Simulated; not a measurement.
**Angle-resolved view of monolayer H-MoTe2, strain +1 %**

Aim: the bands that angle-resolved photoemission would see on monolayer H-MoTe2, strain +1 %, and the vacuum level. Spin–orbit coupling is left out of the bands unless a step names it.

Method: DFT, PBEsol, plane-wave PAW, scalar-relativistic; PAW set soft_1.

This is a report of a sequence of runs, with most program output left out.

### Step 1. The starting structure

The structure is hexagonal, space group P6_3/mmc (No. 194). Conventional cell: a = 3.518 Å, b = 3.518 Å, c = 13.974 Å, α = 90.00°, β = 90.00°, γ = 120.00°. Nearest to Te lie 3 Mo at 2.72 Å. Nearest to Mo lie 6 Te at 2.72 Å. Farther neighbours and most contacts between anions are not listed.

Structure file:

```cif
data_structure
_symmetry_space_group_name_H-M 'P 1'
_symmetry_Int_Tables_number 1
_cell_length_a 3.5182
_cell_length_b 3.5182
_cell_length_c 13.9736
_cell_angle_alpha 90.000
_cell_angle_beta 90.000
_cell_angle_gamma 120.000
_cell_volume 149.79
loop_
_atom_site_label
_atom_site_type_symbol
_atom_site_fract_x
_atom_site_fract_y
_atom_site_fract_z
_atom_site_occupancy
Te1 Te 0.66667 0.33333 0.37900 1
Te2 Te 0.33333 0.66667 0.87900 1
Te3 Te 0.66667 0.33333 0.12100 1
Te4 Te 0.33333 0.66667 0.62100 1
Mo5 Mo 0.66667 0.33333 0.75000 1
Mo6 Mo 0.33333 0.66667 0.25000 1
```

### Step 2. The crystal that the slab is cut from

The crystal itself, as given and without relaxation, is the reference for what the surface changes.

Contents of input.yaml:

```yaml
crystal:
  lattice:
    - [3.5182, 0.0, 0.0]
    - [-1.7591, 3.0468505756, 0.0]
    - [0.0, 0.0, 13.9736]
  atoms:
    - { symbol: Te, position: [0.6666666667, 0.3333333333, 0.379] }
    - { symbol: Te, position: [0.3333333333, 0.6666666667, 0.879] }
    - { symbol: Te, position: [0.6666666667, 0.3333333333, 0.121] }
    - { symbol: Te, position: [0.3333333333, 0.6666666667, 0.621] }
    - { symbol: Mo, position: [0.6666666667, 0.3333333333, 0.75] }
    - { symbol: Mo, position: [0.3333333333, 0.6666666667, 0.25] }
kpoints:
  mp_grid: { grid: [12, 12, 2] }
scf:
  occupations: { method: fermi_dirac, width: 0.02 }
  n_extra_bands: 12
hamiltonian:
  xc: pbesol
  pseudopotentials: { kind: paw, paw: { folder: soft_1 }, xc_functional: pbe }
output:
  forces: true
  stress: true
  dos:
    projected: true
    de: 0.05
    e_range: [-30, 12]
    nscf_kmesh: { grid: [12, 12, 4] }
```

Run with:

```console
dft run input.yaml --threads 4 --pin off --max-ram 11264MiB --backend cpu --events-out ev --progress --plain --runs-dir out
```

Run time: 12 s. Hardware: 4 threads of Arm Neoverse V1, shared host; peak memory 0.61 GiB.

This step gave:

```
free energy                                    : -37403.1266 eV
Fermi energy                                   : 12.66 eV
symmetry operations                            : 24
pressure                                       : -1.101 GPa
gap on the k-mesh                              : 0.7373 eV
zero of energy                                 : valence-band maximum
share of occupied states in no projected shell : 0.0114 of the occupied states in the window
```

The DOS has structure finer than the step of the table below, so its rows give means over 0.5 eV, whole bins alone (the curve runs from -14.5 to 5.28 eV). Peaks (eV: height): total -4.82: 7.98, -1.42: 10.0, -1.12: 7.92, 1.58: 10.8; Te 5p -4.82: 5.74, -3.32: 3.99, -1.42: 4.93, 3.18: 4.48; Mo 4d -1.42: 4.64, -1.02: 3.78, -0.52: 4.22, 1.58: 7.54; Te 5s -10.62: 6.06; Mo 5s -12.72: 0.344, -5.02: 0.340, 1.58: 0.333, 4.48: 0.636.

* holds the states left over by the projection beside any projected weight of its own. Table of DOS by E, zero at the valence-band maximum; means over each step; values in states/eV/cell:

```
E (eV)   total    Te 5p    Mo 4d    Te 5s    Mo 5s   Mo 5p*    Te 4d
 -13.5       0        0        0        0        0        0        0
 -13.0   0.327  0.00596  0.00186    0.204    0.115   3.3e-4   8.3e-6
 -12.5    1.09   0.0459   0.0108    0.706    0.327  0.00292   5.6e-5
 -12.0    1.80    0.107   0.0374     1.36    0.281   0.0118   1.6e-4
 -11.5    3.21    0.202    0.144     2.61    0.233   0.0270   3.7e-4
 -11.0    5.22    0.238    0.404     4.36    0.179   0.0414   6.9e-4
 -10.5    4.33   0.0845    0.556     3.65   0.0214   0.0186   4.4e-4
 -10.0  0.0240   9.3e-5  0.00370   0.0202   1.5e-6   2.2e-5   5.7e-7
  -9.5       0        0        0        0        0        0        0
  -9.0       0        0        0        0        0        0        0
  -8.5       0        0        0        0        0        0        0
  -8.0       0        0        0        0        0        0        0
  -7.5       0        0        0        0        0        0        0
  -7.0       0        0        0        0        0        0        0
  -6.5       0        0        0        0        0        0        0
  -6.0  0.0855   0.0619   0.0121  0.00232  0.00842   6.4e-4   2.0e-5
  -5.5    1.88     1.35    0.287   0.0505    0.172   0.0198   6.7e-4
  -5.0    5.11     3.58     1.09    0.112    0.265   0.0607  0.00242
  -4.5    4.58     3.14     1.17    0.118   0.0994   0.0521  0.00208
  -4.0    2.88     1.87    0.716    0.144    0.104   0.0413  0.00142
  -3.5    5.80     3.60     1.59    0.311    0.186    0.101  0.00329
  -3.0    4.80     2.85     1.56    0.197    0.108   0.0842  0.00290
  -2.5    5.55     2.82     2.46    0.117   0.0506   0.0878  0.00398
  -2.0    5.77     3.02     2.43    0.172   0.0385    0.103  0.00321
  -1.5    7.77     4.02     3.36    0.155   0.0479    0.182  0.00405
  -1.0    4.91     2.12     2.58   0.0600   0.0292    0.123  0.00285
  -0.5    6.12     2.46     3.39   0.0826   0.0649    0.122  0.00177
   0.0   0.758    0.348    0.365   0.0242  0.00671   0.0136   2.0e-4
   0.5  0.0268  0.00773   0.0167   8.4e-4   1.8e-4  0.00128   1.7e-5
   1.0    3.25    0.766     2.26   0.0667   0.0507    0.105  0.00127
   1.5    8.32     2.13     5.61    0.135    0.172    0.272  0.00307
   2.0    5.75     2.35     2.95    0.143   0.0643    0.250  0.00266
   2.5    4.83     2.40     2.01    0.139   0.0173    0.257  0.00250
   3.0    4.03     2.21     1.46    0.120   0.0162    0.213  0.00161
   3.5    4.21     2.16     1.53    0.133    0.110    0.270  0.00154
   4.0    1.98    0.798    0.615   0.0755    0.258    0.229   6.9e-4
   4.5    1.58    0.248    0.133   0.0256    0.551    0.621   8.1e-4
   5.0    1.73    0.224   0.0948   0.0247    0.537    0.850   7.5e-4
```

This run's widths, added to any smearing of the DOS itself: Gaussian 0.2 eV, Lorentzian 0.1 eV plus 0.05 an eV of depth. The intensity by binding energy, zero at the valence-band maximum; values in % of the maximum within 13 eV:

```
binding energy (eV)  21.2 eV  40.8 eV  1486.7 eV  5414.7 eV
               -1.0     1.41     1.42       1.51       1.08
               -0.5     2.52     2.58       2.59       1.76
                0.0     13.1     13.8       13.0       8.27
                0.5     85.9     95.2       81.5       46.3
                1.0     68.8     74.4       65.9       38.5
                1.5     99.2     97.7       99.2       66.0
                2.0     74.0     71.9       75.4       51.8
                2.5     71.1     69.7       71.9       48.5
                3.0     57.7     49.8       62.5       48.6
                3.5     59.4     47.5       67.1       55.9
                4.0     37.4     28.5       42.5       36.2
                4.5     48.7     36.0       54.2       45.6
                5.0     47.5     33.0       53.7       46.7
                5.5     20.7     13.4       24.4       22.3
                6.0     5.65     3.88       6.98       6.51
                6.5     2.35     1.78       3.26       3.22
                7.0     1.45     1.19       2.39       2.56
                7.5     1.05    0.934       2.17       2.54
                8.0    0.844    0.838       2.31       2.91
                8.5    0.761    0.863       2.82       3.78
                9.0    0.800     1.06       4.02       5.62
                9.5     1.08     1.67       7.02       10.1
               10.0     2.36     4.01       17.4       25.3
               10.5     6.94     12.1       54.1       78.9
               11.0     6.46     12.3       64.9       96.2
               11.5        -     7.43       47.0       70.5
               12.0        -     4.05       29.5       44.8
               12.5        -     2.23       17.4       26.4
               13.0        -     1.19       8.89       13.5
               13.5        -    0.643       4.10       6.13
               14.0        -    0.427       2.41       3.56
               14.5        -        -          -          -
```

The spectra weight each projected shell by its atomic cross section (Dirac–Hartree–Slater) and angular factor, for linear light with the analyser at 0° from the polarisation. Broadening, on top of any smearing of the DOS itself: a Gaussian of 0.2 eV and a Lorentzian of 0.1 eV plus 0.05 times the binding energy (full widths), Fermi edge at 20 K. Curves are cut 10 eV under the photon energy, above any shell that the free atom's threshold puts out of reach, or at the lower edge of the window: 11.2 eV at 21.2 eV, 14.5 eV at 40.8 eV, 14.5 eV at 1486.7 eV and 14.5 eV at 5414.7 eV. Dipole terms alone, which is rough above 3 keV; no background, satellites or final-state effects.

How the area divides among the shells (%):

```
shell  21.2 eV  40.8 eV  1486.7 eV  5414.7 eV
Te 5s      0.2      2.5       27.0       46.1
Te 5p     46.3     13.3       40.5       45.4
Mo 5s      0.0      0.2        1.1        1.8
Mo 4d     53.4     83.9       30.9        6.4
```

### Step 3. Relaxing the atoms

System of this step: Te2Mo. The cell holds 3 atoms: 2 Te and 1 Mo. Its edges and angles: a = 3.553 Å, b = 3.553 Å, c = 18.605 Å, α = 90.0°, β = 90.0°, γ = 120.0°. It derives from Te2Mo. How the cell was made: sheets cut from a layered crystal; 1 sheet; biaxial strain (%): 1. Regions: L1, 1 atom (1 Te); L2, 1 atom (1 Mo); L3, 1 atom (1 Te). Vacuum lies along c.

The cut or typed positions aren't at rest, and spectra shift with geometry, so the relaxation comes first. A dispersion term is on.

Contents of input.yaml:

```yaml
crystal:
  lattice:
    - [3.553382, 0.0, 0.0]
    - [-1.776691, 3.0773190818, 0.0]
    - [0.0, 0.0, 18.6051888]
  atoms:
    - { symbol: Te, position: [0.666666667, 0.333333333, 0.596886649] }
    - { symbol: Mo, position: [0.333333333, 0.666666667, 0.5] }
    - { symbol: Te, position: [0.666666667, 0.333333333, 0.403113351] }
kpoints:
  mp_grid: { grid: [6, 6, 1] }
scf:
  occupations: { method: fermi_dirac, width: 0.02 }
  n_extra_bands: 8
hamiltonian:
  xc: pbesol
  pseudopotentials: { kind: paw, paw: { folder: soft_1 }, xc_functional: pbe }
  dispersion: d3bj
output:
  forces: true
  write_potential: true
  volumetric_format: []
relax:
  f_tol: 0.03
  max_steps: 45
```

Elapsed: 3.8 s, on 4 threads; peak memory 0.48 GiB.

Relaxation path:

```
step  energy less that of the first step (eV)  largest force component (eV/Å)
   1                                   0.0000                          0.3882
   2                                   0.0823                          1.2422
   3                                  -0.0109                          0.0353
   4                                  -0.0110                          0.0017
```

Relaxation step 2 was tried and not accepted.

The run keeps the 12 symmetry operations that it works with, so distortions that break them were not tested.

The atoms that moved most (Å):

```
atom     dx     dy      dz  length
 Te3  0.000  0.000   0.028   0.028
 Te1  0.000  0.000  -0.028   0.028
```

The relaxed structure:

```cif
data_structure
_symmetry_space_group_name_H-M 'P 1'
_symmetry_Int_Tables_number 1
_cell_length_a 3.5534
_cell_length_b 3.5534
_cell_length_c 18.6052
_cell_angle_alpha 90.000
_cell_angle_beta 90.000
_cell_angle_gamma 120.000
_cell_volume 203.45
loop_
_atom_site_label
_atom_site_type_symbol
_atom_site_fract_x
_atom_site_fract_y
_atom_site_fract_z
_atom_site_occupancy
Te1 Te 0.66667 0.33333 0.59537 1
Mo2 Mo 0.33333 0.66667 0.50000 1
Te3 Te 0.66667 0.33333 0.40463 1
```

A gap read on the k-mesh alone can miss the band edges.

This step gave:

```
free energy                                                         : -18702.4819 eV
Fermi energy                                                        : 1.818 eV
symmetry operations                                                 : 12
gap on the k-mesh                                                   : 1.042 eV
ionisation potential, upper face                                    : 5.016 eV
upper vacuum level less the lowest empty level (Kohn–Sham affinity) : 3.973 eV
ionisation potential, lower face                                    : 5.016 eV
```

The relaxation ends 3.7 meV an atom lower, with a largest force component of 0.0017 eV/Å.

### Step 4. Bands by layer

The main run: bands along the zone's path, the projected DOS and the planar potential.

Contents of input.yaml:

```yaml
crystal:
  lattice:
    - [3.5533820003, 0.0, 0.0]
    - [-1.7766910001, 3.0773190816, 0.0]
    - [0.0, 0.0, 18.6051888]
  atoms:
    - { symbol: Te, position: [0.6666666667, 0.3333333333, 0.5953707219] }
    - { symbol: Mo, position: [0.3333333333, 0.6666666667, 0.5] }
    - { symbol: Te, position: [0.6666666667, 0.3333333333, 0.4046292781] }
kpoints:
  mp_grid: { grid: [12, 12, 1] }
scf:
  occupations: { method: fermi_dirac, width: 0.02 }
  n_extra_bands: 8
hamiltonian:
  xc: pbesol
  pseudopotentials: { kind: paw, paw: { folder: soft_1 }, xc_functional: pbe }
output:
  forces: true
  write_potential: true
  volumetric_format: []
  dos:
    projected: true
    de: 0.05
    e_range: [-30, 12]
    method: { smearing: { sigma: 0.12, scheme: gaussian } }
  eigenstates:
    kpoints:
      - [0.33333333, 0.33333333, 0.0]
      - [0.31666667, 0.31666667, 0.0]
      - [0.3, 0.3, 0.0]
      - [0.28333333, 0.28333333, 0.0]
      - [0.26666667, 0.26666667, 0.0]
      - [0.25, 0.25, 0.0]
      # [... 40 more points ...]
      - [0.36666667, 0.26666667, 0.0]
      - [0.35, 0.3, 0.0]
    e_range: [-8.0, 6.0]
    unfold:
      supercell_matrix: [[1, 0, 0], [0, 1, 0], [0, 0, 1]]
      layers:
        axis: 3
        edges: [0.189636, 0.428472, 0.467751, 0.532249, 0.571528, 0.810364]
```

Wall time 11 s (4 threads); peak memory 0.57 GiB.

Numbers from this step:

```yaml
free_energy: -18701.4625 eV
fermi_energy: 1.819 eV
gap_on_the_k_mesh: 1.044 eV
share_of_occupied_states_in_no_projected_shell: 0.0113 of the occupied states in the window
upper_vacuum_level_less_the_lowest_empty_level_kohn_sham_affinity: 3.971 eV
```

A(k,E), total over k along the path and E. Zero: valence-band maximum.

Ten even steps from '0' (0.0 eV⁻¹) to '9' (4.6 eV⁻¹), each cell a mean:
```
334310000000000000123457423433
000022343348985333311244741000
000000000378577420013200021000
343332024730002656520000003643
333555776100000043454433444123
123343310000000000233344443421
210000000000000000000000000012
100000000000000000000000000001
233331001333333310000133433332
000026665456865467577543200000
013430234532224565644322442210
321003113389998412321122223223
000241335620001650013333332200
777743453000000026200000013677
133347410000000001573433334331
310231200000000000024100000013
776432222100000134331244443477
001000000133433200002300012310
000000000000000000000033320000
000000000000000000000000000000
000000000000000000000000000000
000000000000000000000000000000
```
Columns: k along the path (Å⁻¹) from 0 to 2.79; rows upwards: E (eV) from -7.18 to 4.13.

A(k,E), top over k along the path and E. Zero: valence-band maximum.

Values in eV⁻¹, 12 rows by 16 columns, each cell a mean:
```
0.13 0.18 0.20 0.24 0.28 0.25 0.60 0.37 0.27 0.28 0.27 0.37 0.67 0.44 0.19 0.13
0.11 0.04 0.04 0.03 0.24 0.86 0.70 0.88 0.56 0.24 0.20 0.14 0.04 0.16 0.17 0.10
0.24 0.32 0.38 0.51 0.54 0.10 0.02 0.02 0.28 0.43 0.38 0.21 0.12 0.13 0.18 0.23
0.04 0.03 0.06 0.06 0.02 0.01 0.01 0.01 0.01 0.02 0.02 0.02 0.02 0.02 0.03 0.04
0.08 0.10 0.11 0.10 0.22 0.18 0.14 0.15 0.16 0.05 0.03 0.20 0.25 0.17 0.11 0.09
0.06 0.27 0.36 0.46 0.33 0.35 0.31 0.32 0.44 0.61 0.57 0.39 0.32 0.34 0.15 0.05
0.22 0.10 0.29 0.23 0.34 0.37 0.36 0.36 0.32 0.14 0.18 0.25 0.30 0.31 0.32 0.23
0.66 0.81 0.53 0.55 0.21 0.01 0.01 0.01 0.11 0.41 0.19 0.21 0.20 0.28 0.63 0.67
0.43 0.26 0.38 0.22 0.08 0.01 0.01 0.01 0.02 0.20 0.51 0.36 0.11 0.09 0.09 0.40
0.40 0.35 0.11 0.02 0.12 0.21 0.23 0.22 0.20 0.06 0.13 0.30 0.46 0.52 0.52 0.44
0.01 0.01 0.00 0.00 0.00 0.01 0.01 0.01 0.00 0.00 0.00 0.02 0.16 0.10 0.01 0.01
0.00 0.00 0.00 0.00 0.00 0.00 0.00 0.00 0.00 0.00 0.00 0.00 0.00 0.00 0.00 0.00
```
Columns: k along the path (Å⁻¹) from 0 to 2.79; rows upwards: E (eV) from -7.18 to 4.13.

A(k,E), middle over k along the path and E. Zero: valence-band maximum.

Values in eV⁻¹, 12 rows by 16 columns, each cell a mean:
```
0.37 0.41 0.35 0.30 0.25 0.17 0.42 0.25 0.20 0.26 0.29 0.44 0.84 0.61 0.42 0.37
0.70 0.13 0.08 0.06 0.29 0.73 0.41 0.63 0.56 0.36 0.36 0.24 0.07 0.23 0.39 0.66
0.47 1.29 1.39 1.17 0.81 0.10 0.01 0.02 0.38 0.79 1.07 1.18 1.31 1.46 1.02 0.44
0.68 0.25 0.17 0.12 0.02 0.02 0.01 0.01 0.02 0.03 0.05 0.09 0.17 0.14 0.44 0.67
0.68 0.66 0.53 0.31 0.33 0.36 0.30 0.31 0.34 0.11 0.07 0.24 0.23 0.43 0.63 0.70
0.07 0.19 0.23 0.56 0.69 0.74 0.93 0.80 0.86 0.92 1.00 0.70 0.50 0.31 0.14 0.07
0.20 0.08 0.27 0.31 0.58 1.19 1.26 1.22 0.77 0.30 0.32 0.35 0.35 0.29 0.21 0.21
0.38 0.61 0.52 0.57 0.44 0.04 0.02 0.03 0.27 0.52 0.16 0.33 0.37 0.45 0.58 0.41
0.21 0.16 0.30 0.37 0.13 0.02 0.01 0.02 0.04 0.35 0.47 0.18 0.07 0.06 0.06 0.22
0.21 0.19 0.10 0.03 0.21 0.37 0.40 0.37 0.35 0.11 0.14 0.17 0.13 0.17 0.21 0.22
0.01 0.01 0.00 0.00 0.01 0.01 0.01 0.01 0.01 0.01 0.01 0.01 0.07 0.04 0.01 0.01
0.00 0.00 0.00 0.00 0.00 0.00 0.00 0.00 0.00 0.00 0.00 0.00 0.00 0.00 0.00 0.00
```
Columns: k along the path (Å⁻¹) from 0 to 2.79; rows upwards: E (eV) from -7.18 to 4.13.

Peaks of A(k,E) at the labelled points: for each region the eleven nearest the zero at most, each over 6 % of that point's highest, and the highest may be left out; weight and spread sum the levels within three half widths or 0.3 eV, so near peaks share levels. Peaks of the spectral function, the first 40 of 83 rows:

```
point  weight on  E (eV)  A (1/eV)  weight near the peak  rms spread of levels (eV)
    K      total    -4.5     6.933                     2                      0.083
    K      total   -4.34     6.866                     2                      0.083
    K      total    -3.8     6.367                     1                          0
    K      total   -2.88     9.291                     2                      0.031
    K      total   -1.64     6.272                     1                          0
    K      total       0     6.389                     1                          0
    K      total    1.04     6.403                     1                          0
    K      total       2     6.334                     1                          0
    K      total    2.58     6.437                     1                          0
    K      total    4.14     6.357                     1                          0
    K        top    -4.5     1.735                 0.552                      0.083
    K        top   -4.34     2.069                 0.552                      0.083
    K        top    -3.8      1.78                 0.279                          0
    K        top   -2.88     3.102                 0.626                       0.03
    K        top   -1.64     1.537                 0.245                          0
    K        top       0     0.519                 0.081                          0
    K        top    1.04     0.188                 0.028                          0
    K        top       2     1.421                 0.226                          0
    K        top    2.58     0.584                  0.09                          0
    K        top    4.14     0.871                 0.136                          0
    K     middle    -4.5      1.11                 0.236                      0.076
    K     middle   -4.34     0.534                 0.236                      0.076
    K     middle    -3.8     1.071                 0.169                          0
    K     middle   -2.92     2.405                 0.403                      0.016
    K     middle   -1.64     1.519                 0.242                          0
    K     middle       0     4.562                 0.716                          0
    K     middle    1.04     4.074                 0.637                          0
    K     middle       2     2.359                 0.369                          0
    K     middle    2.58      4.27                 0.666                          0
    K     middle    4.14     2.519                 0.396                          0
    Γ      total   -4.96     6.361                     1                          0
    Γ      total   -1.74     13.33                     3                      0.075
    Γ      total   -1.58     7.616                     3                      0.075
    Γ      total   -0.92     12.87                     2                          0
    Γ      total   -0.36     6.406                     1                          0
    Γ      total    3.12     12.71                     2                          0
    Γ      total    3.42     12.88                     2                          0
    Γ        top   -4.96     1.409                 0.222                          0
    Γ        top   -1.74     1.104                 0.463                      0.073
    Γ        top   -1.58     2.124                 0.463                      0.073
```

[end of part 1 of 3]

[Logs are printed without paths, hosts, clocks, repeated set-up lines and the standing remarks that a program may print on its own settings, such as how far it seeks lower states.]

[Hosts, paths, dates, database ids (printed as entryN), source tags and the programs' standing remarks are cut or masked in the printed files.]

[Maps of the electrostatic potential energy from the program leave out the sawtooth potential of an applied field or a dipole correction, so their vacuum need not be flat; work functions include it.]
